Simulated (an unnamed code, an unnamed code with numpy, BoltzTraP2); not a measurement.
# LiVO2: deformation potentials from strained cells

Wanted: volume and shear deformation potentials of LiVO2, with elastic constants from the same runs. The cell was relaxed beforehand at this level; its volume lies 5.0 % over that of the starting entry.

Calculated with the unnamed code; DFT PBEsol+U, scalar-relativistic, plane waves, PAW.

Most raw output is cut from this account.

### 1. Set-up

The structure is trigonal, space group R-3m (No. 166). The conventional cell has a = 2.939 Å, b = 2.939 Å, c = 14.460 Å, α = 90.00°, β = 90.00°, γ = 120.00°. Nearest to Li lie 6 O at 2.14 Å. V has 6 O at 2.03 Å nearest. Nearest to O lie 3 V at 2.03 Å and 3 Li at 2.14 Å. Farther neighbours and most contacts between anions are not listed.

### 2. Tight relaxation

The runs that follow take small differences, which need a base closer to rest than an ordinary relaxation gives.

input.yaml

```yaml
crystal:
  lattice:
    - [1.4695113843, 0.8484227933, 4.8201562165]
    - [-1.4695113843, 0.8484227933, 4.8201562165]
    - [0.0, -1.6968455866, 4.8201562165]
  atoms:
    - { symbol: Li, position: [1.0, 0.0, 0.0] }
    - { symbol: V, position: [0.5, 0.5, 0.5], spin: 1.7 }
    - { symbol: O, position: [0.243405119, 0.243405119, 0.243405119] }
    - { symbol: O, position: [0.756594881, 0.756594881, 0.756594881] }
kpoints:
  mp_grid: { grid: [12, 12, 12] }
hamiltonian:
  xc: pbesol
  hubbard: { sites: [{ species: V, l: d, u_eff: 3.25 }] }
scf:
  occupations: { method: gaussian, width: 0.02 }
output:
  forces: true
  stress: true
  eigenvalues: true
  populations: true
magnetization:
  spin_polarized: true
relax:
  adjacent_minimum: "off"
  f_tol: 0.001
  max_steps: 60
  cell: { stress_tol: 0.01 }
```

On the command line:

```
$ dft run input.yaml --threads 2 --pin off --max-ram 5120MiB --backend cpu --events-out ev --progress --plain --runs-dir out
```

Run time: 36 s. Hardware: 2 threads of Intel Xeon Platinum 8488C (Sapphire Rapids), shared host; peak memory 0.7 GiB.

Little changed from the start: no atom moved by 0.005 Å and no cell edge by 0.1 %.

This step gave:

```yaml
free_energy: -4211.6989 eV
magnetization: 2.000 μB
absolute_magnetization: 2.060 μB
site_moments: -0.001702, 1.548, 0.006339, 0.006339 μB
pressure: -8.20e-4 GPa
energy_per_atom: -1052.9247 eV
volume_per_atom: 9.014 Å³
gap_by_spin: 1.687, 3.985 eV
vbm_k: 0, 0.3333, -0.3333
cbm_k: 0, 0.3333, -0.3333
gap_on_the_ground_state_mesh: 1.687 eV
direct_gap_on_the_ground_state_mesh: 1.687 eV
```

### 3. Effective masses

The curvature is taken from levels at small steps around each extremum, in 13 directions and at two step lengths.

input.yaml

```yaml
crystal:
  lattice:
    - [1.4695177755, 0.8484264833, 4.8201068156]
    - [-1.4695177755, 0.8484264833, 4.8201068156]
    - [0.0, -1.6968529665, 4.8201068156]
  atoms:
    - { symbol: Li, position: [1.0, 0.0, 0.0] }
    - { symbol: V, position: [0.5, 0.5, 0.5], spin: 1.7 }
    - { symbol: O, position: [0.2434204919, 0.2434204919, 0.2434204919] }
    - { symbol: O, position: [0.7565795081, 0.7565795081, 0.7565795081] }
kpoints:
  mp_grid: { grid: [12, 12, 12] }
hamiltonian:
  xc: pbesol
  hubbard: { sites: [{ species: V, l: d, u_eff: 3.25 }] }
scf:
  occupations: { method: gaussian, width: 0.01 }
  n_extra_bands: 10
output:
  eigenvalues: true
  populations: true
  eigenstates:
    kpoints:
      - [0.0, 0.340095234, -0.340095234]
      - [0.001871048, 0.338224185, -0.340095234]
      - [0.00108025, 0.341175484, -0.342255734]
      - [0.006137151, 0.346232384, -0.333958083]
      - [0.002086883, 0.339536055, -0.341622938]
      - [0.000559179, 0.33800835, -0.338567529]
      - [0.005662652, 0.343111824, -0.335755613]
      - [-0.00301659, 0.334432582, -0.344434854]
      [... 204 more points cut here ...]
magnetization:
  spin_polarized: true
checkpoint:
  read: start.run
  write: ck
  compress: false
  write_wavefunctions: false
  write_every: 100000
```

It took 46 s on 2 threads; peak memory 2.1 GiB.

Numbers from this step:

```yaml
free_energy: -4211.6990 eV
gap: 1.676 eV
least_direct_gap_at_the_extrema: 1.690 eV
```

Principal masses from central differences at 0.008 and 0.03 1/Å; none where several bands meet, where no mass tensor could be fitted or where the gap at the point is too small for a parabola. Band extrema:

| band | point | k1 | k2 | k3 | valleys in the zone | degeneracy | E - E_VBM (eV) | direct gap there (eV) | m1 (m_e) | m2 (m_e) | m3 (m_e) | DOS mass of one valley (m_e) | conductivity mass (m_e) | non-parabolicity (1/eV) |
| --- | --- | --- | --- | --- | --- | --- | --- | --- | --- | --- | --- | --- | --- | --- |
| conduction | Γ-S_0 0.99 | 0 | 0.3401 | -0.3401 | 6 | 1 | 1.676 | 1.69 | - | - | - | - | - | - |
| conduction | T | -0.5 | -0.5 | -0.5 | 1 | 1 | 1.918 | 3.448 | 2.61 | 2.61 | 9.39 | 4 | 3.44 | - |
| conduction | Γ | 0 | 0 | 0 | 1 | 1 | 1.944 | 3.502 | 7.68 | 7.68 | 15.8 | 9.76 | 9.27 | - |
| valence | Γ-S_0 0.88 | 0 | 0.3022 | -0.3022 | 6 | 1 | 0 | 1.724 | 1.41 | 6.94 | 12 | 4.9 | 3.2 | - |

The refined gap is 1.676 eV, 11 meV under the value on the ground-state mesh, which misses an extremum.

### 4. Strained cell: uniform, +0.5 %

Uniform scaling of the cell gives the volume potentials and the stiffness against it.

The cell differs from the one that the last finished run ended in (a 5.110 → 5.136 Å, b 5.110 → 5.136 Å, c 5.110 → 5.136 Å).

input.yaml

```yaml
crystal:
  lattice:
    - [1.4768653644, 0.8526686157, 4.8442073497]
    - [-1.4768653644, 0.8526686157, 4.8442073497]
    - [0.0, -1.7053372313, 4.8442073497]
  atoms:
    - { symbol: Li, position: [1.0, 0.0, 0.0] }
    - { symbol: V, position: [0.5, 0.5, 0.5], spin: 1.7 }
    - { symbol: O, position: [0.2434204919, 0.2434204919, 0.2434204919] }
    - { symbol: O, position: [0.7565795081, 0.7565795081, 0.7565795081] }
kpoints:
  mp_grid: { grid: [9, 9, 9] }
hamiltonian:
  xc: pbesol
  hubbard: { sites: [{ species: V, l: d, u_eff: 3.25 }] }
scf:
  occupations: { method: gaussian, width: 0.01 }
  n_extra_bands: 7
output:
  forces: true
  stress: true
  eigenvalues: true
  populations: true
  eigenstates:
    kpoints:
      - [0.0, -0.340095234, 0.340095234]
      - [-0.340095234, 0.0, 0.340095234]
      - [-0.340095234, 0.340095234, 0.0]
      - [0.5, 0.5, 0.5]
      - [0.0, 0.0, 0.0]
      - [0.0, -0.302182459, 0.302182459]
      - [-0.302182459, 0.0, 0.302182459]
      - [-0.302182459, 0.302182459, 0.0]
  write_potential: true
  volumetric_format: npy
magnetization:
  spin_polarized: true
relax:
  adjacent_minimum: "off"
  f_tol: 0.002
  max_steps: 30
```

It took 18 s on 2 threads; peak memory 0.55 GiB.

The steps of the relaxation:

| step | energy less that of the first step (eV) | largest force component (eV/Å) |
| --- | --- | --- |
| 1 | 0.0000 | 0.1542 |
| 2 | -0.0012 | 0.0460 |
| 3 | -0.0013 | 0.0000 |
| 4 | -0.0013 | 0.0000 |

Forces are held to the 12 operations that the run works with; a distortion that breaks them can't arise in this run.

Final coordinates:

```xyz
4
Lattice="1.4769 0.8527 4.8442 -1.4769 0.8527 4.8442 0.0000 -1.7053 4.8442" Properties=species:S:1:pos:R:3 pbc="T T T"
Li    1.4769    0.8527    4.8442
V     0.0000    0.0000    7.2663
O     0.0000    0.0000    3.5293
O     0.0000    0.0000   11.0033
```

From the run's Fermi level; bands 1 to 28 are filled; both spin channels merged, filled and empty levels each in order. Levels at the listed points:

| k1 | k2 | k3 | band 26 (eV) | band 27 (eV) | band 28 (eV) | band 29 (eV) | band 30 (eV) | band 31 (eV) |
| --- | --- | --- | --- | --- | --- | --- | --- | --- |
| 0 | -0.3401 | 0.3401 | -3.833 | -0.9127 | -0.8522 | 0.8449 | 2.18 | 3.107 |
| -0.3401 | 0 | 0.3401 | -3.833 | -0.9127 | -0.8522 | 0.8449 | 2.18 | 3.107 |
| -0.3401 | 0.3401 | 0 | -3.833 | -0.9127 | -0.8522 | 0.8449 | 2.18 | 3.107 |
| 0.5 | 0.5 | 0.5 | -2.77 | -2.361 | -2.361 | 1.112 | 2.284 | 2.767 |
| 0 | 0 | 0 | -2.688 | -2.388 | -2.388 | 1.147 | 2.395 | 2.777 |
| 0 | -0.3022 | 0.3022 | -4.025 | -0.9251 | -0.8336 | 0.8932 | 2.223 | 3.012 |
| -0.3022 | 0 | 0.3022 | -4.025 | -0.9251 | -0.8336 | 0.8932 | 2.223 | 3.012 |
| -0.3022 | 0.3022 | 0 | -4.025 | -0.9251 | -0.8336 | 0.8932 | 2.223 | 3.012 |

The pressure is -1.89 GPa.

### 5. Strained cell: uniform, -0.5 %

The same strain reversed: the difference of the two runs gives the linear term.

The cell differs from the one that the last finished run ended in (a 5.136 → 5.085 Å, b 5.136 → 5.085 Å, c 5.136 → 5.085 Å).

input.yaml: that of step 4 with these lines changed.

```diff
@@ -2,5 +2,5 @@
   lattice:
-    - [1.4768653644, 0.8526686157, 4.8442073497]
-    - [-1.4768653644, 0.8526686157, 4.8442073497]
-    - [0.0, -1.7053372313, 4.8442073497]
+    - [1.4621701866, 0.8441843508, 4.7960062816]
+    - [-1.4621701866, 0.8441843508, 4.7960062816]
+    - [0.0, -1.6883687017, 4.7960062816]
   atoms:
```

Wall time 33 s (2 threads); peak memory 0.53 GiB; 53 s of CPU time.

The steps of the relaxation:

| step | energy less that of the first step (eV) | largest force component (eV/Å) |
| --- | --- | --- |
| 1 | 0.0000 | 0.1621 |
| 2 | -0.0012 | 0.0514 |
| 3 | -0.0013 | 0.0002 |
| 4 | -0.0013 | 0.0001 |

Forces are held to the 12 operations that the run works with; a distortion that breaks them can't arise in this run.

The relaxed structure:

```xyz
4
Lattice="1.4622 0.8442 4.7960 -1.4622 0.8442 4.7960 0.0000 -1.6884 4.7960" Properties=species:S:1:pos:R:3 pbc="T T T"
Li    1.4622    0.8442    4.7960
V     0.0000    0.0000    7.1940
O     0.0000    0.0000    3.5105
O     0.0000    0.0000   10.8775
```

From the run's Fermi level; bands 1 to 28 are filled; both spin channels merged, filled and empty levels each in order. Levels at the listed points:

| k1 | k2 | k3 | band 26 (eV) | band 27 (eV) | band 28 (eV) | band 29 (eV) | band 30 (eV) | band 31 (eV) |
| --- | --- | --- | --- | --- | --- | --- | --- | --- |
| 0 | -0.3401 | 0.3401 | -3.931 | -0.9145 | -0.8439 | 0.8386 | 2.196 | 3.17 |
| -0.3401 | 0 | 0.3401 | -3.931 | -0.9145 | -0.8439 | 0.8386 | 2.196 | 3.17 |
| -0.3401 | 0.3401 | 0 | -3.931 | -0.9145 | -0.8439 | 0.8386 | 2.196 | 3.17 |
| 0.5 | 0.5 | 0.5 | -2.843 | -2.366 | -2.366 | 1.055 | 2.243 | 2.728 |
| 0 | 0 | 0 | -2.751 | -2.397 | -2.397 | 1.071 | 2.336 | 2.736 |
| 0 | -0.3022 | 0.3022 | -4.136 | -0.9144 | -0.8339 | 0.8881 | 2.237 | 3.068 |
| -0.3022 | 0 | 0.3022 | -4.136 | -0.9144 | -0.8339 | 0.8881 | 2.237 | 3.068 |
| -0.3022 | 0.3022 | 0 | -4.136 | -0.9144 | -0.8339 | 0.8881 | 2.237 | 3.068 |

The pressure is 2.02 GPa.

### 6. Strained cell: along x, +0.5 %

A stretch along x gives the potentials and stresses for that axis.

input.yaml: that of step 5 with these lines changed.

```diff
@@ -2,5 +2,5 @@
   lattice:
-    - [1.4621701866, 0.8441843508, 4.7960062816]
-    - [-1.4621701866, 0.8441843508, 4.7960062816]
-    - [0.0, -1.6883687017, 4.7960062816]
+    - [1.4768653644, 0.8484264833, 4.8201068156]
+    - [-1.4768653644, 0.8484264833, 4.8201068156]
+    - [0.0, -1.6968529665, 4.8201068156]
   atoms:
```

Wall time 73 s (2 threads); peak memory 0.76 GiB.

No atom moved by 0.005 Å in the relaxation.

From the run's Fermi level; bands 1 to 28 are filled; both spin channels merged, filled and empty levels each in order. Levels at the listed points:

| k1 | k2 | k3 | band 26 (eV) | band 27 (eV) | band 28 (eV) | band 29 (eV) | band 30 (eV) | band 31 (eV) |
| --- | --- | --- | --- | --- | --- | --- | --- | --- |
| 0 | -0.3401 | 0.3401 | -3.863 | -0.9075 | -0.8573 | 0.8345 | 2.176 | 3.125 |
| -0.3401 | 0 | 0.3401 | -3.863 | -0.9075 | -0.8573 | 0.8345 | 2.176 | 3.125 |
| -0.3401 | 0.3401 | 0 | -3.849 | -0.9336 | -0.8404 | 0.847 | 2.183 | 3.119 |
| 0.5 | 0.5 | 0.5 | -2.789 | -2.367 | -2.365 | 1.095 | 2.269 | 2.74 |
| 0 | 0 | 0 | -2.703 | -2.394 | -2.394 | 1.131 | 2.381 | 2.748 |
| 0 | -0.3022 | 0.3022 | -4.06 | -0.9227 | -0.839 | 0.892 | 2.223 | 3.025 |
| -0.3022 | 0 | 0.3022 | -4.06 | -0.9227 | -0.839 | 0.892 | 2.223 | 3.025 |
| -0.3022 | 0.3022 | 0 | -4.038 | -0.9323 | -0.8243 | 0.879 | 2.22 | 3.028 |

### 7. Strained cell: along x, -0.5 %

input.yaml: that of step 6 with these lines changed.

```diff
@@ -2,4 +2,4 @@
   lattice:
-    - [1.4768653644, 0.8484264833, 4.8201068156]
-    - [-1.4768653644, 0.8484264833, 4.8201068156]
+    - [1.4621701866, 0.8484264833, 4.8201068156]
+    - [-1.4621701866, 0.8484264833, 4.8201068156]
     - [0.0, -1.6968529665, 4.8201068156]
```

It took 68 s on 2 threads; peak memory 0.77 GiB.

No atom moved by 0.005 Å in the relaxation.

From the run's Fermi level; bands 1 to 28 are filled; both spin channels merged, filled and empty levels each in order. Levels at the listed points:

| k1 | k2 | k3 | band 26 (eV) | band 27 (eV) | band 28 (eV) | band 29 (eV) | band 30 (eV) | band 31 (eV) |
| --- | --- | --- | --- | --- | --- | --- | --- | --- |
| 0 | -0.3401 | 0.3401 | -3.906 | -0.9241 | -0.8434 | 0.8464 | 2.197 | 3.147 |
| -0.3401 | 0 | 0.3401 | -3.906 | -0.9241 | -0.8434 | 0.8464 | 2.197 | 3.147 |
| -0.3401 | 0.3401 | 0 | -3.921 | -0.8995 | -0.8594 | 0.8345 | 2.191 | 3.154 |
| 0.5 | 0.5 | 0.5 | -2.808 | -2.364 | -2.363 | 1.068 | 2.253 | 2.727 |
| 0 | 0 | 0 | -2.722 | -2.393 | -2.392 | 1.083 | 2.343 | 2.735 |
| 0 | -0.3022 | 0.3022 | -4.104 | -0.9231 | -0.8315 | 0.8864 | 2.235 | 3.051 |
| -0.3022 | 0 | 0.3022 | -4.104 | -0.9231 | -0.8315 | 0.8864 | 2.235 | 3.051 |
| -0.3022 | 0.3022 | 0 | -4.127 | -0.9131 | -0.8472 | 0.9003 | 2.238 | 3.047 |

### 8. Strained cell: along z, +0.5 %

A stretch along z gives the potentials and stresses for that axis.

input.yaml: that of step 7 with these lines changed.

```diff
@@ -2,5 +2,5 @@
   lattice:
-    - [1.4621701866, 0.8484264833, 4.8201068156]
-    - [-1.4621701866, 0.8484264833, 4.8201068156]
-    - [0.0, -1.6968529665, 4.8201068156]
+    - [1.4695177755, 0.8484264833, 4.8442073497]
+    - [-1.4695177755, 0.8484264833, 4.8442073497]
+    - [0.0, -1.6968529665, 4.8442073497]
   atoms:
```

The job ended after 16 s (2 threads; peak memory 0.54 GiB).

From the run's Fermi level; bands 1 to 28 are filled; both spin channels merged, filled and empty levels each in order. Levels at the listed points:

| k1 | k2 | k3 | band 26 (eV) | band 27 (eV) | band 28 (eV) | band 29 (eV) | band 30 (eV) | band 31 (eV) |
| --- | --- | --- | --- | --- | --- | --- | --- | --- |
| 0 | -0.3401 | 0.3401 | -3.89 | -0.9152 | -0.8517 | 0.8458 | 2.194 | 3.13 |
| -0.3401 | 0 | 0.3401 | -3.89 | -0.9152 | -0.8517 | 0.8458 | 2.194 | 3.13 |
| -0.3401 | 0.3401 | 0 | -3.89 | -0.9152 | -0.8517 | 0.8458 | 2.194 | 3.13 |
| 0.5 | 0.5 | 0.5 | -2.792 | -2.361 | -2.361 | 1.083 | 2.265 | 2.752 |
| 0 | 0 | 0 | -2.71 | -2.388 | -2.388 | 1.097 | 2.354 | 2.761 |
| 0 | -0.3022 | 0.3022 | -4.087 | -0.9219 | -0.8389 | 0.8937 | 2.234 | 3.032 |
| -0.3022 | 0 | 0.3022 | -4.087 | -0.9219 | -0.8389 | 0.8937 | 2.234 | 3.032 |
| -0.3022 | 0.3022 | 0 | -4.087 | -0.9219 | -0.8389 | 0.8937 | 2.234 | 3.032 |

### 9. Strained cell: along z, -0.5 %

The opposite sign, so that central differences cancel the even orders.

input.yaml: that of step 8 with these lines changed.

```diff
@@ -2,5 +2,5 @@
   lattice:
-    - [1.4695177755, 0.8484264833, 4.8442073497]
-    - [-1.4695177755, 0.8484264833, 4.8442073497]
-    - [0.0, -1.6968529665, 4.8442073497]
+    - [1.4695177755, 0.8484264833, 4.7960062816]
+    - [-1.4695177755, 0.8484264833, 4.7960062816]
+    - [0.0, -1.6968529665, 4.7960062816]
   atoms:
```

Elapsed: 16 s, on 2 threads; peak memory 0.54 GiB.

From the run's Fermi level; bands 1 to 28 are filled; both spin channels merged, filled and empty levels each in order. Levels at the listed points:

| k1 | k2 | k3 | band 26 (eV) | band 27 (eV) | band 28 (eV) | band 29 (eV) | band 30 (eV) | band 31 (eV) |
| --- | --- | --- | --- | --- | --- | --- | --- | --- |
| 0 | -0.3401 | 0.3401 | -3.875 | -0.9117 | -0.8442 | 0.8375 | 2.182 | 3.146 |
| -0.3401 | 0 | 0.3401 | -3.875 | -0.9117 | -0.8442 | 0.8375 | 2.182 | 3.146 |
| -0.3401 | 0.3401 | 0 | -3.875 | -0.9117 | -0.8442 | 0.8375 | 2.182 | 3.146 |
| 0.5 | 0.5 | 0.5 | -2.82 | -2.366 | -2.366 | 1.085 | 2.262 | 2.743 |
| 0 | 0 | 0 | -2.73 | -2.396 | -2.396 | 1.123 | 2.378 | 2.752 |
| 0 | -0.3022 | 0.3022 | -4.074 | -0.9176 | -0.8286 | 0.8873 | 2.226 | 3.047 |
| -0.3022 | 0 | 0.3022 | -4.074 | -0.9176 | -0.8286 | 0.8873 | 2.226 | 3.047 |
| -0.3022 | 0.3022 | 0 | -4.074 | -0.9176 | -0.8286 | 0.8873 | 2.226 | 3.047 |

### 10. Deformation potentials

Levels of different cells share no zero. Differences between bands need none; single edges are taken against no reference.

This step: DFT PBEsol+U, scalar-relativistic, plane waves, PAW (unnamed code with numpy post-processing).

This step gave:

| Property | Result |
| --- | --- |
| modulus for uniform scaling (Voigt) | 130.5 GPa |
| longitudinal constants | 264.2, 264.2, 208.1 GPa, along x, y and z of the run's Cartesian frame, ions relaxed |
| volume deformation potential of the gap | 0.201 eV, dE_gap/dlnV |

Central differences at +-0.005; hydro per unit volume strain; mean over a degenerate set; potential at the nuclei: smooth potential under a Gaussian of 0.2 Å, mean over atoms; neither reference gives absolute potentials. Deformation, by row:

| strain | band | point | kx (Å⁻¹) | ky (Å⁻¹) | kz (Å⁻¹) | dE/d(strain), from the electrostatic potential at the nuclei (eV) | the same from the deepest semicore band (eV) | lowest branch less the mean (eV) | highest branch less the mean (eV) |
| --- | --- | --- | --- | --- | --- | --- | --- | --- | --- |
| hydro | conduction | Γ-S_0 0.99 | 0.727 | -1.259 | 0 | - | - | - | - |
| hydro | conduction | T | 0 | 0 | -0.652 | - | - | - | - |
| hydro | conduction | Γ | 0 | 0 | 0 | - | - | - | - |
| hydro | valence | Γ-S_0 0.88 | 0.646 | -1.119 | 0 | - | - | - | - |
| xx | conduction | Γ-S_0 0.99 | 0.727 | -1.259 | 0 | - | - | - | - |
| xx | conduction | T | 0 | 0 | -0.652 | - | - | - | - |
| xx | conduction | Γ | 0 | 0 | 0 | - | - | - | - |
| xx | valence | Γ-S_0 0.88 | 0.646 | -1.119 | 0 | - | - | - | - |
| zz | conduction | Γ-S_0 0.99 | 0.727 | -1.259 | 0 | - | - | - | - |
| zz | conduction | T | 0 | 0 | -0.652 | - | - | - | - |
| zz | conduction | Γ | 0 | 0 | 0 | - | - | - | - |
| zz | valence | Γ-S_0 0.88 | 0.646 | -1.119 | 0 | - | - | - | - |

One per cent more volume, by uniform scaling, moves the gap of 1.68 eV by +2 meV.

### 11. What came out

| Property | Result |
| --- | --- |
| modulus for uniform scaling (Voigt) | 130.5 GPa |
| longitudinal constants | 264.2, 264.2, 208.1 GPa, along x, y and z of the run's Cartesian frame, ions relaxed |
| volume deformation potential of the gap | 0.201 eV, dE_gap/dlnV |

The gap changes by 0.20 eV per unit of uniform volume strain; no pressure coefficient is given, since the simple scheme used here fails for monoclinic and triclinic cells, for very soft cells and where levels near the edge can cross. The gap hardly moves with uniform scaling of the cell. Differences between bands need no reference. Shifts of a single edge depend on the reference, and the one used here is not absolute. The cell carries a net moment that comes from the starting order; the ground state may order otherwise, with other bands. Heavy hole masses rest on level differences of a few meV, which the changing plane-wave count disturbs at this cutoff; they can be off by a quarter. With a net moment the two band edges can belong to opposite spins, so this gap need not be an optical one.

[Launcher and loader lines and one remark on files are left out of these logs.]

[Logs are printed without paths, hosts, clocks, repeated set-up lines and the standing remarks that a program may print on its own settings, such as how far it seeks lower states.]

[Hosts, paths, dates, database ids (printed as entryN), source tags and the programs' standing remarks are cut or masked in the printed files.]
